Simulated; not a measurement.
# SrO (Fm-3m): Cd_Sr, q = +1

One charge state (+1) of a substitutional impurity in SrO (Fm-3m), run in a cell of 54 host atoms with 1 Sr taken out and 1 Cd put in.

Method: plane-wave PAW DFT, r2SCAN; relaxation and single points of a defect supercell at fixed charge in a uniform background.

## (1) Starting point

The cell holds 54 atoms: 26 Sr, 27 O and 1 Cd. Its edges and angles: a = 10.947 Å, b = 10.947 Å, c = 10.947 Å, α = 60.0°, β = 60.0°, γ = 60.0°. It derives from SrO (space group Fm-3m). Nearest the centre at fractional (0.500, 0.500, 0.500): Cd27 at 0.00 Å, O30 at 2.58 Å, O36 at 2.58 Å, O52 at 2.58 Å, O48 at 2.58 Å, O46 at 2.58 Å, O34 at 2.58 Å, Sr11 at 3.65 Å. The cell carries charge +1.

Coordinates:

```xyz
54
Lattice="0.0000 7.7404 7.7404 7.7404 0.0000 7.7404 7.7404 7.7404 0.0000" Properties=species:S:1:pos:R:3 pbc="T T T"
Sr    2.5801    2.5801    2.5801
O     0.0000    0.0000    0.0000
Sr    5.1603    5.1603    2.5801
O     2.5801    2.5801    0.0000
Sr    7.7404    7.7404    2.5801
O     5.1603    5.1603    0.0000
Sr    5.1603    2.5801    5.1603
O     2.5801    0.0000    2.5801
Sr    7.7404    5.1603    5.1603
O     5.1603    2.5801    2.5801
Sr   10.3205    7.7404    5.1603
O     7.7404    5.1603    2.5801
Sr    7.7404    2.5801    7.7404
O     5.1603    0.0000    5.1603
Sr   10.3205    5.1603    7.7404
O     7.7404    2.5801    5.1603
Sr   12.9007    7.7404    7.7404
O    10.3205    5.1603    5.1603
Sr    2.5801    5.1603    5.1603
O     0.0000    2.5801    2.5801
Sr    5.1603    7.7404    5.1603
O     2.5801    5.1603    2.5801
Sr    7.7404   10.3205    5.1603
O     5.1603    7.7404    2.5801
Sr    5.1603    5.1603    7.7404
O     2.5801    2.5801    5.1603
Cd    7.7404    7.7404    7.7404
O     5.1603    5.1603    5.1603
Sr   10.3205   10.3205    7.7404
O     7.7404    7.7404    5.1603
Sr    7.7404    5.1603   10.3205
O     5.1603    2.5801    7.7404
Sr   10.3205    7.7404   10.3205
O     7.7404    5.1603    7.7404
Sr   12.9007   10.3205   10.3205
O    10.3205    7.7404    7.7404
Sr    2.5801    7.7404    7.7404
O     0.0000    5.1603    5.1603
Sr    5.1603   10.3205    7.7404
O     2.5801    7.7404    5.1603
Sr    7.7404   12.9007    7.7404
O     5.1603   10.3205    5.1603
Sr    5.1603    7.7404   10.3205
O     2.5801    5.1603    7.7404
Sr    7.7404   10.3205   10.3205
O     5.1603    7.7404    7.7404
Sr   10.3205   12.9007   10.3205
O     7.7404   10.3205    7.7404
Sr    7.7404    7.7404   12.9007
O     5.1603    5.1603   10.3205
Sr   10.3205   10.3205   12.9007
O     7.7404    7.7404   10.3205
Sr   12.9007   12.9007   12.9007
O    10.3205   10.3205   10.3205
```

The host's dielectric constants go in as inputs: 3.86 for the electrons alone, 21.43 with the ions, computed on the host (DFPT, PBEsol, on the r2SCAN cell), and a cell off the functional's own equilibrium shifts the ionic part.

The cell's shortest repeat is 10.9 Å.

Spin is on, and the cell's moment is fixed at 1 μB.

## (2) Geometry, r2SCAN

Each atom starts 0.05 Å or so off its site in a random direction: a symmetric start keeps its symmetry, and would miss off-centre moves and Jahn–Teller distortions. Forces are taken at one point at (¼, ¼, ¼). The cell holds 1 electron fewer than the neutral one, with a uniform background that keeps it neutral on the whole. The electron count is odd, so at least one spin is unpaired; this run locks the moment at 1 μB.

The input, qp1_M1.relax/input.yaml:

```yaml
crystal:
  lattice:
    - [0.0, 2.58013597, 2.58013597]
    - [2.58013597, 0.0, 2.58013597]
    - [2.58013597, 2.58013597, 0.0]
  atoms:
    - { symbol: Sr, position: [0.5, 0.5, 0.5] }
    - { symbol: O, position: [0.0, 0.0, 0.0] }
  supercell: [3, 3, 3]
  defects: [{ substitution: { at: 26, symbol: Cd } }]
total_charge: 1
basis:
  ecutwfc: 500
  xc_grid: 2
hamiltonian:
  xc: r2scan
  pseudopotentials: { kind: paw, paw: { folder: soft_1 } }
kpoints:
  mp_grid: { grid: [1, 1, 1], shift: [0.25, 0.25, 0.25] }
magnetization:
  spin_polarized: true
  initial_magnetization: 1
  spin_locking: { lock_magnetization: hard }
scf:
  occupations: { method: fixed }
  max_iter: 80
output:
  forces: true
  charged_corrections: { epsilon: 3.86, static_epsilon: 21.43 }
relax:
  f_tol: 0.02
  max_steps: 80
  random_displacement: { amplitude: 0.05, seed: 9375 }
checkpoint:
  write: "../qp1_M1.relax.run"
  compress: false
  write_wavefunctions: true
  write_every: 100000
```

Run with:

```sh
> dft run input.yaml --threads 4 --pin off --max-ram 15073MiB --backend cpu --events-out ev --progress --plain --runs-dir out
```

Numbers of over 12 decimals in the logs are rounded to 6 here.

The program printed:

```text
[... repeated set-up lines and file paths are left out, and long positions are rounded to six places ...]
Warning: This run holds its total moment fixed (magnetization.spin_locking.lock_magnetization: hard) and mixes its density by anderson or broyden (scf.mixing.algorithm, typed or taken by auto). [...]
Engine: dft, aarch64-unknown-linux-gnu
Pseudopotentials: kind: paw
Pseudopotential: Sr, paw, valence charge 10, recommended cutoff 500 eV (meta_gga), soft_1/Sr.paw
Pseudopotential: O, paw, valence charge 6, recommended cutoff 500 eV (meta_gga), soft_1/O.paw
Pseudopotential: Cd, paw, valence charge 20, recommended cutoff 500 eV (meta_gga), soft_1/Cd.paw
Functional definition: r2SCAN
  parameter k0 = 0.174
  parameter k1 = 0.065
  parameter a1 = 4.9479
  exchange = r2scan_x(k0 = k0, k1 = k1, a1 = a1)
  correlation = r2scan_c
Crystal: 54 atoms, lattice volume = 927.516 Å³
Basis set: ecut = 500 eV, 23505 PW (Γ), exchange–correlation on 160×160×160 points (8 copies of the dense FFT grid, shifted against one another)
Bands: 275, of which v1, the nominal top of the filled ones, is band 221 counted from 1 (220 counted from 0)
Symmetry: 1 space group operations
k-points: 1
Non-local potential: Sr, projectors of the file, l = 0: 3, l = 1: 2, l = 2: 2
Non-local potential: O, projectors of the file, l = 0: 2, l = 1: 2, l = 2: 1
Non-local potential: Cd, projectors of the file, l = 0: 3, l = 1: 2, l = 2: 2, l = 3: 1
PAW form: soft (Blöchl's): semilocal exchange-correlation on the pseudo side does not see the compensation charge
PAW frozen core: Sr, regenerated for the run's functional (the file was generated under x = pbe(κ = 0.804, μ = 0.219515), c = pbe(β = 0.066725))
PAW frozen core: O, regenerated for the run's functional (the file was generated under x = pbe(κ = 0.804, μ = 0.219515), c = pbe(β = 0.066725))
PAW frozen core: Cd, regenerated for the run's functional (the file was generated under x = pbe(κ = 0.804, μ = 0.219515), c = pbe(β = 0.066725))
PAW one-centre angular grid: Sr, 302 points (default); XC on 160 Gauss nodes
PAW one-centre angular grid: O, 302 points (default); XC on 160 Gauss nodes
PAW one-centre angular grid: Cd, 590 points (default); XC on 160 Gauss nodes
Initial density: superposition of atomic densities (chi_scale 0.1, normalization cell, long waves kept (reshape's long-wave potential 0.09 eV rms))
Starting moments: Σ|m| = 1 μB on 54 of 54 sites
Initial wavefunctions: pseudopotential atomic-orbital guess
Functional: x = r2scan, c = r2scan; τ floored in thin density (d = 2e-4 eV/Å³)
SCF iter   1: F=—  HF=-116150.180892 eV  |F-HF|=—  |Δ(HF+E_count)|=         —  Δρ=3.92e-2 (↑3.60e-2 ↓3.92e-2)  dr2=4.83e1  dr2_τ=5.07e-1  dr2_m=1.84e-1  M=1.000 μB ∫|m|=1.106 μB  β_m=1.20  ethr=3.10e-3  ⟨swp⟩=10.0  Hψ=2063  notcnv=0  defer=100
preconditioner: auto → Resta (q_TF=auto, 2.410 Å⁻¹)  ε∞=3.3  [insulator: Δε(μ)=0.093 eV  Ē_g=15.740 eV  n_scr=228 (ndim 8)  ℏωp=23.8 eV  f_vac=0.000  ε∞_Penn≈3.3]
spin=Collinear: Resta preconditioning applied to the charge; magnetization (m = ρ↑ − ρ↓) channel mixes plain (no charge-response kernel on spin).
SCF iter   2: F=—  HF=-116146.236417 eV  |F-HF|=—  |Δ(HF+E_count)|=    3.94e0  Δρ=1.69e-2 (↑1.68e-2 ↓1.69e-2)  dr2=1.28e1  dr2_τ=1.77e-1  dr2_m=4.75e-3  M=1.000 μB ∫|m|=1.230 μB  β_m=1.20  ethr=3.10e-3  ⟨swp⟩=4.0  Hψ=1158  notcnv=0  defer=101  κ⁻¹=1.0e0(r=1)
SCF iter   3: F=—  HF=-116146.053973 eV  |F-HF|=—  |Δ(HF+E_count)|=   1.82e-1  Δρ=1.36e-2 (↑1.05e-2 ↓1.36e-2)  dr2=6.26e0  dr2_τ=5.60e-2  dr2_m=1.62e-1  M=1.000 μB ∫|m|=1.343 μB  β_m=1.20  ethr=2.91e-3  ⟨swp⟩=2.5  Hψ=607  notcnv=0  defer=103  κ⁻¹=9.2e-2(r=2)
SCF iter   4: F=—  HF=-116146.620499 eV  |F-HF|=—  |Δ(HF+E_count)|=   5.67e-1  Δρ=1.09e-2 (↑7.23e-3 ↓1.09e-2)  dr2=2.72e0  dr2_τ=5.01e-2  dr2_m=1.96e-1  M=1.000 μB ∫|m|=1.368 μB  β_m=1.20  ethr=1.42e-3  ⟨swp⟩=2.5  Hψ=718  notcnv=0  defer=104  κ⁻¹=8.3e-2(r=3)
SCF iter   5: F=—  HF=-116146.945796 eV  |F-HF|=—  |Δ(HF+E_count)|=   3.25e-1  Δρ=8.42e-3 (↑4.32e-3 ↓8.42e-3)  dr2=1.35e0  dr2_τ=2.30e-2  dr2_m=1.10e-1  M=1.000 μB ∫|m|=1.417 μB  β_m=1.20  ethr=6.17e-4  ⟨swp⟩=4.0  Hψ=806  notcnv=0  defer=103  κ⁻¹=3.3e-2(r=4)
SCF iter   6: F=—  HF=-116146.985625 eV  |F-HF|=—  |Δ(HF+E_count)|=   3.98e-2  Δρ=5.01e-3 (↑2.87e-3 ↓5.01e-3)  dr2=4.51e-1  dr2_τ=6.51e-3  dr2_m=5.56e-2  M=1.000 μB ∫|m|=1.372 μB  β_m=1.20  ethr=3.06e-4  ⟨swp⟩=2.5  Hψ=582  notcnv=0  defer=105  κ⁻¹=1.1e-2(r=5)
SCF iter   7: F=—  HF=-116147.028476 eV  |F-HF|=—  |Δ(HF+E_count)|=   4.29e-2  Δρ=2.74e-3 (↑1.87e-3 ↓2.74e-3)  dr2=1.65e-1  dr2_τ=2.42e-3  dr2_m=1.27e-2  M=1.000 μB ∫|m|=1.311 μB  β_m=1.20  ethr=1.02e-4  ⟨swp⟩=2.5  Hψ=804  notcnv=0  defer=105  κ⁻¹=5.5e-3(r=6)
SCF iter   8: F=—  HF=-116147.045364 eV  |F-HF|=—  |Δ(HF+E_count)|=   1.69e-2  Δρ=1.73e-3 (↑1.32e-3 ↓1.73e-3)  dr2=7.41e-2  dr2_τ=9.61e-4  dr2_m=2.30e-3  M=1.000 μB ∫|m|=1.284 μB  β_m=1.20  ethr=3.74e-5  ⟨swp⟩=2.5  Hψ=543  notcnv=0  defer=105  κ⁻¹=7.8e-4(r=7)
SCF iter   9: F=—  HF=-116147.055187 eV  |F-HF|=—  |Δ(HF+E_count)|=   9.82e-3  Δρ=1.68e-3 (↑7.25e-4 ↓1.68e-3)  dr2=4.39e-2  dr2_τ=8.81e-4  dr2_m=5.66e-3  M=1.000 μB ∫|m|=1.279 μB  β_m=1.20  ethr=1.68e-5  ⟨swp⟩=4.5  Hψ=716  notcnv=0  defer=105  κ⁻¹=3.7e-4(r=8)
SCF iter  10: F=—  HF=-116147.057068 eV  |F-HF|=—  |Δ(HF+E_count)|=   1.88e-3  Δρ=9.38e-4 (↑4.60e-4 ↓9.38e-4)  dr2=1.13e-2  dr2_τ=2.29e-4  dr2_m=1.87e-3  M=1.000 μB ∫|m|=1.269 μB  β_m=1.20  ethr=9.96e-6  ⟨swp⟩=3.0  Hψ=543  notcnv=0  defer=105  κ⁻¹=1.0e-3(r=8)
SCF iter  11: F=—  HF=-116147.058555 eV  |F-HF|=—  |Δ(HF+E_count)|=   1.49e-3  Δρ=4.44e-4 (↑2.58e-4 ↓4.44e-4)  dr2=3.13e-3  dr2_τ=6.74e-5  dr2_m=3.28e-4  M=1.000 μB ∫|m|=1.271 μB  β_m=1.20  ethr=2.57e-6  ⟨swp⟩=2.0  Hψ=808  notcnv=0  defer=105  κ⁻¹=4.4e-4(r=8)
SCF iter  12: F=—  HF=-116147.060784 eV  |F-HF|=—  |Δ(HF+E_count)|=   2.23e-3  Δρ=2.01e-4 (↑1.56e-4 ↓2.01e-4)  dr2=6.77e-4  dr2_τ=1.56e-5  dr2_m=3.95e-5  M=1.000 μB ∫|m|=1.271 μB  β_m=1.20  ethr=7.09e-7  ⟨swp⟩=1.5  Hψ=718  notcnv=0  defer=105  κ⁻¹=4.3e-4(r=8)
SCF iter  13: F=—  HF=-116147.060970 eV  |F-HF|=—  |Δ(HF+E_count)|=   1.86e-4  Δρ=1.38e-4 (↑9.66e-5 ↓1.38e-4)  dr2=3.04e-4  dr2_τ=5.61e-6  dr2_m=1.56e-5  M=1.000 μB ∫|m|=1.270 μB  β_m=1.20  ethr=1.53e-7  ⟨swp⟩=2.0  Hψ=691  notcnv=0  defer=105  κ⁻¹=2.3e-4(r=8)
SCF iter  14: F=—  HF=-116147.061061 eV  |F-HF|=—  |Δ(HF+E_count)|=   9.09e-5  Δρ=7.55e-5 (↑4.90e-5 ↓7.55e-5)  dr2=7.87e-5  dr2_τ=1.40e-6  dr2_m=4.44e-6  M=1.000 μB ∫|m|=1.270 μB  β_m=1.20  ethr=6.89e-8  ⟨swp⟩=2.5  Hψ=694  notcnv=0  defer=105  κ⁻¹=7.8e-5(r=8)
[...]
iter 1 solved again at ethr=4.67e-6 eV; its pass at ethr=3.10e-3 eV (dr2=2.06e-2 eV) is discarded
SCF iter   1: F=—  HF=-116147.616120 eV  |F-HF|=—  |Δ(HF+E_count)|=         —  Δρ=2.42e-6 (↑2.14e-6 ↓2.42e-6)  dr2=1.49e-7  dr2_τ=5.20e-9  dr2_m=4.16e-9  M=1.000 μB ∫|m|=1.267 μB  β_m=1.20  ethr=4.67e-6  ⟨swp⟩=6.0  Hψ=3200  notcnv=0  defer=104
eigensolver tolerance schedule: the retry pair's looser diagonalisation over-reported the residual by 138028.07 of it (diagonalisation noise at an unbounded share of the residual, at the tolerance the schedule requests for it); [...]
SCF iter   2: F=—  HF=-116147.617780 eV  |F-HF|=—  |Δ(HF+E_count)|=   1.66e-3  Δρ=1.79e-6 (↑1.58e-6 ↓1.79e-6)  dr2=8.20e-8  dr2_τ=6.38e-9  dr2_m=2.54e-9  M=1.000 μB ∫|m|=1.267 μB  β_m=1.20  ethr=2.27e-11  ⟨swp⟩=2.0  Hψ=2937  notcnv=0  κ⁻¹=1.0e0(r=1)
SCF iter   3: F=—  HF=-116147.617780 eV  |F-HF|=—  |Δ(HF+E_count)|=   8.11e-9  Δρ=1.02e-6 (↑9.33e-7 ↓1.02e-6)  dr2=2.47e-8  dr2_τ=9.79e-10  dr2_m=1.03e-9  M=1.000 μB ∫|m|=1.267 μB  β_m=1.20  ethr=1.86e-11  ⟨swp⟩=3.0  Hψ=1157  notcnv=0  κ⁻¹=2.4e-2(r=2)
SCF iter   4: F=-116147.617780 eV  HF=-116147.617780 eV  |F-HF|=7.33e-9  |Δ(HF+E_count)|=   1.46e-9  Δρ=7.26e-7 (↑6.44e-7 ↓7.26e-7)  dr2=1.22e-8  dr2_τ=4.07e-10  dr2_m=3.20e-10  M=1.000 μB ∫|m|=1.267 μB  ethr=5.61e-12  ⟨swp⟩=3.0  Hψ=1019  notcnv=0
SCF 7 converged in 4 iterations: F = -116147.617780 eV  dr2 = 1.22e-8
relax step   7: F+E_penalty+E_count = -116147.61778028 eV  Δ(F+E_penalty+E_count) = +3.798e-9 eV  max|allowed force component| = 9.871e-3 eV/Å  Δτ_max = 0.0000 Å  (4 SCF iters, accepted)
NSCF: frozen V_eff on 1 k-points
the search or the solves at the SCF's close may have found levels that the self-consistency loop had missed (the run counts none). By its estimate they hold under 1e-12 electrons; where the run keeps them, the occupations were computed again with them
the band table was solved once a step of the walk had ended and its energy, with any forces and stress, was formed, with the checks that follow a solve (3078 applications of the Hamiltonian). They found nothing against the state; [...]
iter 1 solved again at ethr=2.76e-12 eV; its pass at ethr=3.10e-3 eV (dr2=1.22e-8 eV) is discarded
SCF iter   1: F=—  HF=-116147.617780 eV  |F-HF|=—  |Δ(HF+E_count)|=         —  Δρ=7.25e-7 (↑6.43e-7 ↓7.25e-7)  dr2=1.21e-8  dr2_τ=4.06e-10  dr2_m=3.21e-10  M=1.000 μB ∫|m|=1.267 μB  β_m=1.20  ethr=2.76e-12  ⟨swp⟩=2.0  Hψ=1864  notcnv=0
SCF iter   2: F=-116147.617780 eV  HF=-116147.617780 eV  |F-HF|=6.55e-10  |Δ(HF+E_count)|=   1.53e-9  Δρ=4.28e-7 (↑3.05e-7 ↓4.28e-7)  dr2=2.98e-9  dr2_τ=4.93e-11  dr2_m=8.67e-11  M=1.000 μB ∫|m|=1.267 μB  ethr=2.75e-12  ⟨swp⟩=3.0  Hψ=1050  notcnv=0
SCF 8 converged in 2 iterations: F = -116147.617780 eV  dr2 = 2.98e-9
NSCF: frozen V_eff on 1 k-points
the band table was solved once a step of the walk had ended and its energy, with any forces and stress, was formed, with the checks that follow a solve (1931 applications of the Hamiltonian). They found nothing against the state; [...]
SCF converged after 2 iterations
Stability not checked: this state was not tested for a lower state beside it, because the mixer in use, unlike msr1, does not test its closes by its own steps (another_mixer; see scf.mixing.algorithm and scf.lower_state_search)
Magnetization: 1.0000 μB (221.0000 up, 220.0000 down)
Absolute magnetization: 1.2657 μB (∫|ρ↑−ρ↓|, with the PAW one-centre terms)
Spin contamination: 0.0018 ħ² per cell (⟨S²⟩ above its minimum at these occupations)
Per-site moments (μB) at R_I (Å): [(-0.000924823, 1.064082), (0.035776, 1.064038), (-0.00101293, 1.063736), [... 51 left out ...]
Free energy (F): -116147.617780 eV
Harris-Foulkes:  -116147.617780 eV  (|F-HF|=6.55e-10)
Internal energy: -116147.617780 eV  (E = F + TS)
E sigma→0 (E₀):  -116147.617780 eV
Fermi energy:    7.431336 (↑ 7.397699, ↓ 7.431336) eV
--- Per-component energies (eV) ---
  E_band       = -2357.773410
  E_kinetic    = 11129.269811
  E_local      = -27617.939112  (includes V_loc(G=0)·N_el)
  E_nonlocal   = 7563.239725
  E_hartree    = 8259.385230
  E_xc         = -6395.593968
  E_vxc        = -7470.337373  (∫ρ·V_xc dr)
  E_paw        = -79069.023865  (= ΣΔE_a)
  E_vpaw       = -2912.817729  (= ΣTr[D̂ρ^β])
  E_aug_tail   = 0.007632  (compensation charges beyond the density's cutoff)
  E_vtau       = 432.036895  (kinetic-family band-sum trace: ∫τ·v_τ [+ j·A + Jᵃ·Aᵃ] dr)
  E_ewald      = -30011.739116
  E_core_change = -5.224116  (= ΣΔE_core)
  E_smearing   = -0.000000  (= −TS)
  E_closure    = -0.000000  (closes the sum)
  E_deformation_potential = 18.433697  (in the stress; not in F)
  Σ components = -116147.617780   (vs F -116147.617780, Δ=0.00e0)
--- Forces (eV/Å), atoms counted from 1 ---
  atom   1  Sr    -0.00343462    -0.00422720     0.00523360
  atom   2  O      0.00381170     0.00784621    -0.00218413
  [... 6 atoms left out ...]
  atom   9  Sr     0.00320274     0.00748649    -0.00305800
  [... 1 atom left out ...]
  atom  11  Sr    -0.00135846     0.00251219    -0.00326217
  [... 3 atoms left out ...]
  atom  15  Sr    -0.00434418     0.00839949    -0.00188859
  [... 11 atoms left out ...]
  atom  27  Cd    -0.00258737    -0.00187389    -0.00122568
  [... 2 atoms left out ...]
  atom  30  O     -0.00204728    -0.00814814     0.00059910
  [... 3 atoms left out ...]
  atom  34  O     -0.00273683     0.00321802    -0.00595435
  [... 1 atom left out ...]
  atom  36  O      0.00496467     0.00309786     0.00267558
  [... 9 atoms left out ...]
  atom  46  O     -0.00342174     0.00142410    -0.00350761
  [... 1 atom left out ...]
  atom  48  O      0.00355860     0.00517838     0.00433551
  [... 3 atoms left out ...]
  atom  52  O      0.00170445     0.00577919     0.00117062
  [... 2 atoms left out ...]
  max |Σ_I F_I| component: 7.12e-3 eV/Å
--- Charged-cell corrections in eV (Makov–Payne, q = +1.000 e, ε = 21.430) ---
  F (periodic)     = -116147.617780  (uncorrected; the corrections below are reported, never added to it)
  E_corr1          = +0.099502  (monopole, q²α_M/2εL)
  F Makov-Payne    = -116147.518278  (F + E_corr1; no measured alignment; for a localised charge, not one spread in a band: unchecked)
  no potential alignment in this run, which stands beside a crystal: run the host's input off dft write-host-input, and read the two finished runs by dft place-levels (neither reads a slab, a wire or a sheet, whose cell leaves a vacuum)
--- Band table (eV) ---
  k-point 0 ↑: bands = ["-95.6256", "-55.7980", "-55.7913", "-55.7878", [... 267 left out ...] "15.5494", "15.5526", "15.6511", "15.6515"]
  k-point 0 ↓: bands = ["-95.6211", "-55.7908", "-55.7874", "-55.7854", [... 267 left out ...] "15.5593", "15.5604", "15.6524", "15.6589"]
--- Relaxed structure (7 steps of the walk, 5 accepted, 0 SCFs on fresh bases) ---
  F+E_penalty+E_count = -116147.61778028 eV   max|allowed force component| = 9.871e-3 eV/Å
  atoms:
    - { symbol: Sr, position: [0.166443, 0.166905, 0.166691] }
    - { symbol: O, position: [-0.000384, 0.000264, -0.000118] }
    [... 6 atoms left out ...]
    - { symbol: Sr, position: [0.169408, 0.500265, 0.499851] }
    [... 1 atom left out ...]
    - { symbol: Sr, position: [0.169296, 0.500232, 0.830427] }
    [... 3 atoms left out ...]
    - { symbol: Sr, position: [0.169194, 0.830637, 0.500041] }
    [... 11 atoms left out ...]
    - { symbol: Cd, position: [0.499774, 0.500100, 0.500392] }
    [... 2 atoms left out ...]
    - { symbol: O, position: [0.336465, 0.336788, 0.663271] }
    [... 3 atoms left out ...]
    - { symbol: O, position: [0.336131, 0.663702, 0.336502] }
    [... 1 atom left out ...]
    - { symbol: O, position: [0.336501, 0.663352, 0.663271] }
    [... 9 atoms left out ...]
    - { symbol: O, position: [0.662869, 0.336934, 0.336677] }
    [... 1 atom left out ...]
    - { symbol: O, position: [0.662706, 0.337068, 0.663322] }
    [... 3 atoms left out ...]
    - { symbol: O, position: [0.662856, 0.663458, 0.336925] }
    [... 2 atoms left out ...]
```

Run time: 10 min. Hardware: 4 threads of Arm Neoverse V1, shared host; peak memory 3.9 GiB; 41 min of CPU time.

The steps of the relaxation:

| step | energy less that of the first step (eV) | largest force component (eV/Å) |
| --- | --- | --- |
| 1 | 0.0000 | 0.7096 |
| 2 | 0.6849 | 1.2174 |
| 3 | -0.5298 | 0.1240 |
| 4 | -0.5567 | 0.0098 |
| 5 | -0.5567 | 0.0099 |
| 6 | -0.5525 | 0.0655 |
| 7 | -0.5567 | 0.0099 |

Relaxation steps 2, 6 were tried and not accepted.

The atoms that moved most (Å, from the sites as typed, ahead of the random displacement, the mean shift of all atoms taken out):

| atom | dx | dy | dz | length |
| --- | --- | --- | --- | --- |
| O48 | 0.001 | -0.054 | 0.000 | 0.054 |
| O36 | -0.054 | 0.000 | 0.000 | 0.054 |
| O52 | 0.001 | 0.000 | -0.053 | 0.053 |
| O30 | -0.002 | 0.000 | 0.053 | 0.053 |
| O46 | 0.052 | -0.001 | 0.000 | 0.052 |
| O34 | 0.000 | 0.048 | 0.000 | 0.048 |
| Sr39 | 0.024 | -0.023 | -0.001 | 0.034 |
| Sr31 | 0.000 | 0.023 | -0.024 | 0.033 |

The largest force component ends at 0.0099 eV/Å, within the tolerance of 0.02 eV/Å. The energy fell by 0.56 eV, counted from the randomly displaced start.

Neighbours of Cd27 at the end:

| atom | distance (Å) |
| --- | --- |
| O48 | 2.522 |
| O36 | 2.524 |
| O52 | 2.527 |
| O30 | 2.528 |
| O46 | 2.530 |
| O34 | 2.535 |
| Sr39 | 3.614 |
| Sr45 | 3.615 |
| Sr29 | 3.615 |
| Sr33 | 3.615 |
| Sr11 | 3.615 |
| Sr23 | 3.615 |
| Sr31 | 3.618 |
| Sr43 | 3.618 |
| Sr9 | 3.618 |
| Sr15 | 3.618 |

(Part 1 of 2 ends here.)

[Logs are printed without paths, hosts, clocks, repeated set-up lines and the standing remarks that a program may print on its own settings, such as how far it seeks lower states.]

[Hosts, paths, dates, database ids (printed as entryN), source tags and the programs' standing remarks are cut or masked in the printed files.]

[A defect's name tells the site on which it was built; relaxed atoms can leave that site.]

[For some hosts the program warned that the k-mesh of the response run may be too coarse for force constants and the static dielectric constant; such warnings are not shown here.]
